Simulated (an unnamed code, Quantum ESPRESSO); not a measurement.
# Mode couplings of VSe2 (P-3m1) in a second program, part 2 of 2

Each step names its level of theory.

So far. Step 2 (Relaxing tightly for phonons): The largest force is now 2.0e-4 eV/Å and the largest stress component 0.0013 GPa. Step 3 (Ground state with pw.x): With these potentials, mesh and smearing the cell is at 0.044 GPa. The relaxed cell has a = 3.274, c = 6.150 Å (conventional setting).

### Step 4. Phonons and couplings with ph.x: Fermi–Dirac smearing of 0.1 eV

Level of this step: DFT PBEsol, scalar-relativistic, plane waves, GBRV ultrasoft pseudopotentials (Quantum ESPRESSO).

ph.x gives each mode's frequency and linewidth; λ of a mode follows from Gaussian double-delta sums over the k mesh, here at four widths.

ph.in

```
phonons and couplings
&inputph
   prefix = 'x'
   outdir = './tmp'
   tr2_ph = 1.0d-15
   fildyn = 'x.dyn'
   fildvscf = 'dvscf'
   ldisp = .true.
   nq1 = 3
   nq2 = 3
   nq3 = 1
   electron_phonon = 'simple'
   el_ph_ngauss = 0
   el_ph_sigma = 0.00734986
   el_ph_nsigma = 4
   alpha_mix(1) = 0.5
   amass(1) = 50.9415
   amass(2) = 78.971
/
```

Command:

```sh
OMP_NUM_THREADS=1 mpirun -n 8 ph.x -nk 8 -in ph.in > ph.x.log
```

Output:

```text
[banner, memory and clock lines left out]
Program PHONON v.7.5

     ./tmp/x.save/

     IMPORTANT: XC functional enforced from input :
     Exchange-correlation= PBESOL
                           (   1   4  10   8   0   0   0)
     Any further DFT definition will be discarded
     Please, verify this is what you really want

     G-vector sticks info

     negative rho (up, down):  7.786E-04 0.000E+00
     Reading collected, re-writing distributed wavefunctions in ./tmp/

     Dynamical matrices for ( 3, 3, 1)  uniform grid of q-points
     (   3 q-points):
       N         xq(1)         xq(2)         xq(3)
       1   0.000000000   0.000000000   0.000000000
       2   0.000000000   0.384900179   0.000000000
       3   0.333333333   0.577350269   0.000000000

     Number and degeneracy of irreps per q-point
       N         xq(1)         xq(2)         xq(3)   N irreps
       1   0.000000000   0.000000000   0.000000000       6
        1   2   1   1   2   2
       2   0.000000000   0.384900179   0.000000000       9
     No degeneracy
       3   0.333333333   0.577350269   0.000000000       6
        1   1   1   2   2   2

     Saving dvscf to file. Distribute only q points, not irreducible representations.

     Calculation of q =    0.0000000   0.0000000   0.0000000

     phonons and couplings

     bravais-lattice index     =            4
     lattice parameter (alat)  =       6.1877  a.u.
     unit-cell volume          =     385.3583 (a.u.)^3
     number of atoms/cell      =            3
     number of atomic types    =            2
     kinetic-energy cut-off    =      45.0000  Ry
     charge density cut-off    =     360.0000  Ry
     convergence threshold     =      1.0E-15
     beta                      =       0.5000
     number of iterations used =            4
     Exchange-correlation= PBESOL
                           (   1   4  10   8   0   0   0)

     celldm(1)=    6.18767  celldm(2)=    0.00000  celldm(3)=    1.87825
     celldm(4)=    0.00000  celldm(5)=    0.00000  celldm(6)=    0.00000

     crystal axes: (cart. coord. in units of alat)
               a(1) = (  1.0000  0.0000  0.0000 )
               a(2) = ( -0.5000  0.8660  0.0000 )
               a(3) = (  0.0000  0.0000  1.8783 )

     reciprocal axes: (cart. coord. in units 2 pi/alat)
               b(1) = (  1.0000  0.5774 -0.0000 )
               b(2) = (  0.0000  1.1547  0.0000 )
               b(3) = (  0.0000 -0.0000  0.5324 )

     Atoms inside the unit cell:

     Cartesian axes

     site n.  atom      mass           positions (alat units)
        1  V      50.9415   tau(    1) = (    0.00000    0.00000    0.00000  )
        2  Se     78.9710   tau(    2) = (   -0.00000    0.57735    0.47966  )
        3  Se     78.9710   tau(    3) = (    0.50000    0.28868    1.39859  )

     Computing dynamical matrix for
                    q = (   0.0000000   0.0000000   0.0000000 )

     13 Sym.Ops. (with q -> -q+G )

     G cutoff =  349.1375  (  44501 G-vectors)     FFT grid: ( 40, 40, 72)
     G cutoff =  174.5688  (  15739 G-vectors)  smooth grid: ( 27, 27, 50)

     number of k points=    81  Fermi-Dirac smearing, width (Ry)=  0.0073

     PseudoPot. # 1 for V  read from file:
     ./pseudo/V.upf
     Pseudo is Ultrasoft + core correction, Zval = 13.0
     Using radial grid of  853 points,  6 beta functions with:
                l(1) =   0
                l(2) =   0
                l(3) =   1
                l(4) =   1
                l(5) =   2
                l(6) =   2
     Q(r) pseudized with  8 coefficients,  rinner =    1.100   1.100   1.100
                                                       1.100   1.100

     PseudoPot. # 2 for Se read from file:
     ./pseudo/Se.upf
     Pseudo is Ultrasoft + core correction, Zval =  6.0
     Using radial grid of  877 points,  6 beta functions with:
                l(1) =   0
                l(2) =   0
                l(3) =   1
                l(4) =   1
                l(5) =   2
                l(6) =   2
     Q(r) pseudized with  8 coefficients,  rinner =    1.300   1.300   1.300
                                                       1.300   1.300

     Mode symmetry, D_3d (-3m)  point group:

     Atomic displacements:
     There are    6 irreducible representations

     Representation     1      1 modes -  To be done

     Representation     2      2 modes -  To be done

     Representation     3      1 modes -  To be done

     Representation     4      1 modes -  To be done

     Representation     5      2 modes -  To be done

     Representation     6      2 modes -  To be done

     Alpha used in Ewald sum =   2.8000

     negative rho (up, down):  7.786E-04 0.000E+00

     Representation #   1 mode #   1

     Self-consistent Calculation

     Pert. #  1: Fermi energy shift (Ry) =    -8.8491E-01     2.5849E-26

      thresh= 1.000E-02 alpha_mix =  0.500 |ddv_scf|^2 =  9.600E-05

     Pert. #  1: Fermi energy shift (Ry) =     3.7715E+00     1.6544E-24

      thresh= 9.798E-04 alpha_mix =  0.500 |ddv_scf|^2 =  1.345E-03

     Pert. #  1: Fermi energy shift (Ry) =    -5.9702E-01    -1.0340E-25

      thresh= 3.667E-03 alpha_mix =  0.500 |ddv_scf|^2 =  2.555E-05

     Pert. #  1: Fermi energy shift (Ry) =     1.9523E-02    -9.6935E-27

      thresh= 5.055E-04 alpha_mix =  0.500 |ddv_scf|^2 =  7.176E-08

     Pert. #  1: Fermi energy shift (Ry) =    -1.3335E-02     1.6156E-27

      thresh= 2.679E-05 alpha_mix =  0.500 |ddv_scf|^2 =  2.584E-09

     Pert. #  1: Fermi energy shift (Ry) =    -9.5745E-03     6.4623E-27

      thresh= 5.083E-06 alpha_mix =  0.500 |ddv_scf|^2 =  9.426E-11

     Pert. #  1: Fermi energy shift (Ry) =    -1.1867E-02     2.4234E-27

      thresh= 9.709E-07 alpha_mix =  0.500 |ddv_scf|^2 =  4.116E-13

     Pert. #  1: Fermi energy shift (Ry) =    -1.1977E-02     2.4234E-27

      thresh= 6.415E-08 alpha_mix =  0.500 |ddv_scf|^2 =  3.215E-14

     Pert. #  1: Fermi energy shift (Ry) =    -1.1973E-02     2.4234E-27

      thresh= 1.793E-08 alpha_mix =  0.500 |ddv_scf|^2 =  7.428E-16

     End of self-consistent calculation

     Convergence has been achieved

     Representation #   2 modes #   2   3

     Self-consistent Calculation

     Pert. #  1: Fermi energy shift (Ry) =     3.9754E-19     1.5306E-41
     Pert. #  2: Fermi energy shift (Ry) =     1.4456E-19     1.5306E-41

      thresh= 1.000E-02 alpha_mix =  0.500 |ddv_scf|^2 =  4.217E-08

     Pert. #  1: Fermi energy shift (Ry) =    -1.4456E-19    -9.5662E-43
     Pert. #  2: Fermi energy shift (Ry) =     7.2280E-20    -9.5662E-43

      thresh= 2.053E-05 alpha_mix =  0.500 |ddv_scf|^2 =  7.544E-09

     Pert. #  1: Fermi energy shift (Ry) =    -1.4456E-19    -9.5662E-43
[...]
Number of k-points >= 100: set verbosity='high' to print them.

     Dense  grid:    44501 G-vectors     FFT dimensions: (  40,  40,  72)

     Smooth grid:    15739 G-vectors     FFT dimensions: (  27,  27,  50)

     The potential is recalculated from file :
     ./tmp/_ph0/x.q_3/x.save/charge-density

     negative rho (up, down):  7.786E-04 0.000E+00
     Starting wfcs are   18 atomic +    6 random wfcs

     Band Structure Calculation
     Davidson diagonalization with overlap

     ethr =  4.00E-11,  avg # of iterations = 27.3

     End of band structure calculation

     Number of k-points >= 100: set verbosity='high' to print the bands.

     the Fermi energy is     9.4800 ev

     Writing config to output data dir ./tmp/_ph0/x.q_3/x.save/ :
     XML data file

     phonons and couplings

     bravais-lattice index     =            4
     lattice parameter (alat)  =       6.1877  a.u.
     unit-cell volume          =     385.3583 (a.u.)^3
     number of atoms/cell      =            3
     number of atomic types    =            2
     kinetic-energy cut-off    =      45.0000  Ry
     charge density cut-off    =     360.0000  Ry
     convergence threshold     =      1.0E-15
     beta                      =       0.5000
     number of iterations used =            4
     Exchange-correlation= PBESOL
                           (   1   4  10   8   0   0   0)

     celldm(1)=    6.18767  celldm(2)=    0.00000  celldm(3)=    1.87825
     celldm(4)=    0.00000  celldm(5)=    0.00000  celldm(6)=    0.00000

     crystal axes: (cart. coord. in units of alat)
               a(1) = (  1.0000  0.0000  0.0000 )
               a(2) = ( -0.5000  0.8660  0.0000 )
               a(3) = (  0.0000  0.0000  1.8783 )

     reciprocal axes: (cart. coord. in units 2 pi/alat)
               b(1) = (  1.0000  0.5774 -0.0000 )
               b(2) = (  0.0000  1.1547  0.0000 )
               b(3) = (  0.0000 -0.0000  0.5324 )

     Atoms inside the unit cell:

     Cartesian axes

     site n.  atom      mass           positions (alat units)
        1  V      50.9415   tau(    1) = (    0.00000    0.00000    0.00000  )
        2  Se     78.9710   tau(    2) = (   -0.00000    0.57735    0.47966  )
        3  Se     78.9710   tau(    3) = (    0.50000    0.28868    1.39859  )

     Computing dynamical matrix for
                    q = (   0.3333333   0.5773503   0.0000000 )

      6 Sym.Ops. (no q -> -q+G )

     G cutoff =  349.1375  (  44501 G-vectors)     FFT grid: ( 40, 40, 72)
     G cutoff =  174.5688  (  15739 G-vectors)  smooth grid: ( 27, 27, 50)

     number of k points=   262  Fermi-Dirac smearing, width (Ry)=  0.0073

     PseudoPot. # 1 for V  read from file:
     ./pseudo/V.upf
     Pseudo is Ultrasoft + core correction, Zval = 13.0
     Using radial grid of  853 points,  6 beta functions with:
[...]
l(5) =   2
                l(6) =   2
     Q(r) pseudized with  8 coefficients,  rinner =    1.100   1.100   1.100
                                                       1.100   1.100

     PseudoPot. # 2 for Se read from file:
     ./pseudo/Se.upf
     Pseudo is Ultrasoft + core correction, Zval =  6.0
     Using radial grid of  877 points,  6 beta functions with:
                l(1) =   0
                l(2) =   0
                l(3) =   1
                l(4) =   1
                l(5) =   2
                l(6) =   2
     Q(r) pseudized with  8 coefficients,  rinner =    1.300   1.300   1.300
                                                       1.300   1.300

     Mode symmetry, D_3 (32)    point group:

     Atomic displacements:
     There are    6 irreducible representations

     Representation     1      1 modes -  To be done

     Representation     2      1 modes -  To be done

     Representation     3      1 modes -  To be done

     Representation     4      2 modes -  To be done

     Representation     5      2 modes -  To be done

     Representation     6      2 modes -  To be done

     Alpha used in Ewald sum =   2.8000

     negative rho (up, down):  7.786E-04 0.000E+00

     Representation #   1 mode #   1

     Self-consistent Calculation

[...]
End of self-consistent calculation

     Convergence has been achieved

     Representation #   2 mode #   2

     Self-consistent Calculation

[...]
End of self-consistent calculation

     Convergence has been achieved

     Representation #   3 mode #   3

     Self-consistent Calculation

[...]
End of self-consistent calculation

     Convergence has been achieved

     Representation #   4 modes #   4   5

     Self-consistent Calculation

[...]
End of self-consistent calculation

     Convergence has been achieved

     Representation #   5 modes #   6   7

     Self-consistent Calculation

[...]
End of self-consistent calculation

     Convergence has been achieved

     Representation #   6 modes #   8   9

     Self-consistent Calculation

[...]
thresh= 3.532E-04 alpha_mix =  0.500 |ddv_scf|^2 =  4.129E-06

      thresh= 2.032E-04 alpha_mix =  0.500 |ddv_scf|^2 =  8.630E-08

      thresh= 2.938E-05 alpha_mix =  0.500 |ddv_scf|^2 =  1.997E-09

      thresh= 4.469E-06 alpha_mix =  0.500 |ddv_scf|^2 =  8.974E-11

      thresh= 9.473E-07 alpha_mix =  0.500 |ddv_scf|^2 =  6.594E-12

      thresh= 2.568E-07 alpha_mix =  0.500 |ddv_scf|^2 =  1.277E-13

      thresh= 3.573E-08 alpha_mix =  0.500 |ddv_scf|^2 =  1.102E-14

      thresh= 1.050E-08 alpha_mix =  0.500 |ddv_scf|^2 =  5.239E-16

     End of self-consistent calculation

     Convergence has been achieved

     Number of q in the star =    2
     List of q in the star:
          1   0.333333333   0.577350269   0.000000000
          2  -0.333333333  -0.577350269   0.000000000

     Diagonalizing the dynamical matrix

     q = (    0.333333333   0.577350269   0.000000000 )

 **************************************************************************
[...]
freq (    2) =       3.426790 [THz] =     114.305396 [cm-1]
     freq (    3) =       3.627473 [THz] =     120.999466 [cm-1]
     freq (    4) =       5.558814 [THz] =     185.422083 [cm-1]
     freq (    5) =       5.558814 [THz] =     185.422083 [cm-1]
     freq (    6) =       6.028397 [THz] =     201.085688 [cm-1]
     freq (    7) =       7.447787 [THz] =     248.431441 [cm-1]
     freq (    8) =       7.447787 [THz] =     248.431441 [cm-1]
     freq (    9) =       7.565787 [THz] =     252.367491 [cm-1]
 **************************************************************************

     Mode symmetry, D_3 (32)    point group:

     freq (   1-   2) =        114.3  [cm-1]   --> E
     freq (   3-   3) =        121.0  [cm-1]   --> A_2
     freq (   4-   5) =        185.4  [cm-1]   --> E
     freq (   6-   6) =        201.1  [cm-1]   --> A_1
     freq (   7-   8) =        248.4  [cm-1]   --> E
     freq (   9-   9) =        252.4  [cm-1]   --> A_2

     Gaussian Broadening:   0.007 Ry, ngauss=   0
     DOS = 18.363393 states/spin/Ry/Unit Cell at Ef=  9.476414 eV
     double delta at Ef =874.028632
[...]
Gaussian Broadening:   0.015 Ry, ngauss=   0
     DOS = 15.866664 states/spin/Ry/Unit Cell at Ef=  9.477863 eV
     double delta at Ef =523.758810
[...]
Gaussian Broadening:   0.022 Ry, ngauss=   0
     DOS = 14.417923 states/spin/Ry/Unit Cell at Ef=  9.482772 eV
     double delta at Ef =397.365126
[...]
Gaussian Broadening:   0.029 Ry, ngauss=   0
     DOS = 13.381540 states/spin/Ry/Unit Cell at Ef=  9.487861 eV
     double delta at Ef =334.412395
[...]
lambda(    2)=  0.0998   gamma=   14.97 GHz
     lambda(    3)=  0.0293   gamma=    4.92 GHz
     lambda(    4)=  0.0181   gamma=    7.13 GHz
     lambda(    5)=  0.0181   gamma=    7.13 GHz
     lambda(    6)=  0.0212   gamma=    9.86 GHz
     lambda(    7)=  0.0255   gamma=   18.09 GHz
     lambda(    8)=  0.0255   gamma=   18.09 GHz
     lambda(    9)=  0.0123   gamma=    9.03 GHz
```

Numbers from this step:

| Property | Result |
| --- | --- |
| highest frequency, solved or plainly interpolated | 358.5 cm⁻¹ |
| omega log against width | 12.22, 12.01, 12.08, 12.18 meV, at widths 0.1 to 0.4 eV |

As ph.x prints them, no sum rule imposed; at the zone centre the sum is no linewidth. Double-delta sums:

| q1 | q2 | q3 | star | mode | omega (meV) | lambda_q, sigma 0.1 eV | lambda_q, sigma 0.2 eV | lambda_q, sigma 0.3 eV | lambda_q, sigma 0.4 eV | half width at sigma 0.2 (meV) |
| --- | --- | --- | --- | --- | --- | --- | --- | --- | --- | --- |
| 0 | 0 | 0 | 1 | 1 | 0.5175 | 0 | 0 | 0 | 0 | 0 |
| 0 | 0 | 0 | 1 | 2 | 0.5186 | 0 | 0 | 0 | 0 | 0 |
| 0 | 0 | 0 | 1 | 3 | 0.5186 | 0 | 0 | 0 | 0 | 0 |
| 0 | 0 | 0 | 1 | 4 | 18.34 | 0.0635 | 0.0354 | 0.0268 | 0.0224 | 0.04363 |
| 0 | 0 | 0 | 1 | 5 | 18.34 | 0.0635 | 0.0354 | 0.0268 | 0.0224 | 0.04363 |
| 0 | 0 | 0 | 1 | 6 | 27 | 0.0216 | 0.0113 | 0.0091 | 0.009 | 0.03002 |
| 0 | 0 | 0 | 1 | 7 | 27.56 | 0 | 0.0015 | 0.0064 | 0.0151 | 0.004301 |
| 0 | 0 | 0 | 1 | 8 | 27.56 | 0 | 0.0015 | 0.0064 | 0.0151 | 0.004301 |
| 0 | 0 | 0 | 1 | 9 | 44.45 | 0 | 0.0012 | 0.007 | 0.0129 | 0.008809 |
| 0 | 0.3333 | 0 | 6 | 1 | 9.219 | 0.8856 | 0.9978 | 0.9657 | 0.9128 | 0.3107 |
| 0 | 0.3333 | 0 | 6 | 2 | 11.82 | 0.0321 | 0.026 | 0.0236 | 0.0222 | 0.01332 |
| 0 | 0.3333 | 0 | 6 | 3 | 11.93 | 0.0701 | 0.0892 | 0.0927 | 0.0935 | 0.04648 |
| 0 | 0.3333 | 0 | 6 | 4 | 18.8 | 0.0517 | 0.0715 | 0.079 | 0.0804 | 0.09256 |
| 0 | 0.3333 | 0 | 6 | 5 | 21.71 | 0.0938 | 0.1068 | 0.1166 | 0.1204 | 0.1846 |
| 0 | 0.3333 | 0 | 6 | 6 | 23.26 | 0.0314 | 0.0289 | 0.0266 | 0.024 | 0.05724 |
| 0 | 0.3333 | 0 | 6 | 7 | 24.3 | 0.0138 | 0.0155 | 0.0155 | 0.0152 | 0.03354 |
| 0 | 0.3333 | 0 | 6 | 8 | 29.97 | 0.0386 | 0.0488 | 0.0473 | 0.045 | 0.1606 |
| 0 | 0.3333 | 0 | 6 | 9 | 37.99 | 0.041 | 0.0368 | 0.0369 | 0.0368 | 0.1943 |
| 0.3333 | 0.3333 | 0 | 2 | 1 | 14.17 | 0.1345 | 0.1131 | 0.0989 | 0.0998 | 0.08317 |
| 0.3333 | 0.3333 | 0 | 2 | 2 | 14.17 | 0.1345 | 0.1131 | 0.0989 | 0.0998 | 0.08317 |
| 0.3333 | 0.3333 | 0 | 2 | 3 | 15 | 0.0281 | 0.0268 | 0.0246 | 0.0293 | 0.02208 |
| 0.3333 | 0.3333 | 0 | 2 | 4 | 22.99 | 0.0278 | 0.022 | 0.0194 | 0.0181 | 0.04264 |
| 0.3333 | 0.3333 | 0 | 2 | 5 | 22.99 | 0.0278 | 0.022 | 0.0194 | 0.0181 | 0.04264 |
| 0.3333 | 0.3333 | 0 | 2 | 6 | 24.93 | 0.0421 | 0.0282 | 0.0245 | 0.0212 | 0.06431 |
| 0.3333 | 0.3333 | 0 | 2 | 7 | 30.8 | 0.0431 | 0.0326 | 0.0269 | 0.0255 | 0.1133 |
| 0.3333 | 0.3333 | 0 | 2 | 8 | 30.8 | 0.0431 | 0.0326 | 0.0269 | 0.0255 | 0.1133 |
| 0.3333 | 0.3333 | 0 | 2 | 9 | 31.29 | 0.0057 | 0.0057 | 0.0078 | 0.0123 | 0.02047 |

Mean over the q mesh without its centre; few wavevectors enter, so none of the widths can be taken as converged. Coupling constant λ, lambda against Gaussian width:

| Gaussian width (eV) | coupling constant λ, lambda |
| --- | --- |
| 0.100 | 1.06 |
| 0.200 | 1.17 |
| 0.300 | 1.14 |
| 0.400 | 1.1 |

λ runs from 1.06 at 0.1 eV to 1.1 at 0.4 eV.

### Step 5. What came out

| Item | Value |
| --- | --- |
| phonon run of the rows without a label of their own | PBEsol, q 3×3×1, k 12×12×5 |
| coupling λ by Gaussian sums at 0.2 eV, Quantum ESPRESSO, GBRV, cutoff 612 eV, q 3×3×1, k 12×12×5 | 1.17 |

What this shows: Under gradient-corrected functionals ph.x can misplace modes where the density is low; no frozen-phonon run checks these frequencies. In the last run that gave them, λ from the Gaussian sums is steady within 9.4 % between widths of 0.1 and 0.4 eV; these sums hold few wavevectors and leave out the zone centre. The phonon runs are not spin-polarised.

[Logs are printed without paths, hosts, clocks, repeated set-up lines and the standing remarks that a program may print on its own settings, such as how far it seeks lower states.]

[Hosts, paths, dates, database ids (printed as entryN), source tags and the programs' standing remarks are cut or masked in the printed files.]
